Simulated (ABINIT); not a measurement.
# RbBr: shift of the fundamental gap against temperature, fitted and tested on a withheld row

The database entry behind the starting cell differs from later determinations by our own check (about 0.5 % short), so it need not match the best structure at ambient conditions.

System: RbBr, 1 Rb and 1 Br in the cell, space group Fm-3m. Cell as run: a = 4.715, b = 4.715, c = 4.715 Å, angles 60.0, 60.0, 60.0°, 2 atoms. From the study “RbBr: electron–phonon self-energy of the band edges in ABINIT”.

Method: DFT LDA, scalar-relativistic, plane waves, PseudoDojo norm-conserving pseudopotentials (ABINIT 10.8.3). Settings shared by all rows: cutoff 22 Ha, 24×24×24 k-mesh, fixed occupations, 4×4×4 q-mesh, fine mesh 24×24×24, 18 bands, sternheimer 1, zcut 0.01 eV, froehlich correction on. The last refinement of the mesh changed the shift by +13 meV, so the sum is not converged. The Fröhlich pole makes the plain sum converge as a + b/N at large N. The last two meshes, N = 16 and 24, extrapolate to a = -131 meV, against -157 meV with the analytic term on the densest mesh; coarser meshes do not yet follow the law. Without the analytic Fröhlich term at the zone centre the densest mesh gives -101 meV against -157 meV with it. The difference is the size of the analytic term on this mesh. Spin–orbit coupling is left out, which can shift and split bands of the heavier elements.

Non-adiabatic Allen-Heine-Cardona theory, fixed cell.

Results; the value marked ? is withheld:

```tsv
temperature (K)	shift of the fundamental gap (meV)
0	-157
100	-212
200	-327
300	-449
400	-573
500	-698
600	-824
700	?
800	-1076
```

**Question.** Fit the rows given and predict the shift of the fundamental gap at temperature = 700 K.

**Law.** In a one-oscillator model the gap shift follows the Bose–Einstein number n = 1/(exp(Θ/T) − 1). A scan over Θ on the fitted rows gives the least misfit at Θ = 150 K, and the rest is a straight line in n. In symbols, ΔE = c0 + c1 n, with shift of the fundamental gap in meV.

**Fit.** Least squares on 8 rows: the means are 2.01872 for n and -539.5 for the value; the sums about the means are Sxx = 19.5664 and Sxy = -3705.96. So c1 = Sxy/Sxx = -189.4 and c0 = -539.5 − c1 × 2.01872 = -157.14.

```tsv
temperature (K)	n	computed	fit	computed − fit
0	0	-157	-157.1	0.1
100	0.28722	-212	-211.5	-0.5
200	0.89526	-327	-326.7	-0.3
300	1.5415	-449	-449.1	0.1
400	2.1978	-573	-573.4	0.4
500	2.8583	-698	-698.5	0.5
600	3.5208	-824	-824.0	0.0
800	4.8489	-1076	-1075.5	-0.5
```

An adiabatic single oscillator would have c0 = c1/2 = -94.7 meV; the fit has c0 = -157 meV. The two need not agree: several modes take part, and in a polar crystal a non-adiabatic part adds to the shift at all temperatures.

**Prediction.** At temperature = 700 K, n = 4.1845, so the law predicts -949.7 meV. The computed value is -950 meV, within one unit of its last digit of the prediction. The row lies between fitted rows, so this is an interpolation. The miss is of the size of the rounding of the printed values.

Measured cost of this study's runs, whether or not they are used above (ABINIT, LDA, RbBr, 2 atoms, cutoff 22 Ha, q-mesh 4×4×4), all on 4 MPI ranks of Arm Neoverse V1, shared host:

| run | k-mesh | dense mesh | wall time |
| --- | --- | --- | --- |
| phonons and first-order potentials by linear response | 4×4×4 | – | 5.9 min |
| electron-phonon self-energy | 24×24×24 | 24×24×24 | 54 s |

Each time is that of one step. Some steps read the files of earlier runs, which need not all be listed here.

[Launcher and loader lines and one remark on files are left out of these logs.]

[Logs are printed without paths, hosts, clocks, repeated set-up lines and the standing remarks that a program may print on its own settings, such as how far it seeks lower states.]

[Hosts, paths, dates, database ids (printed as entryN), source tags and the programs' standing remarks are cut or masked in the printed files.]
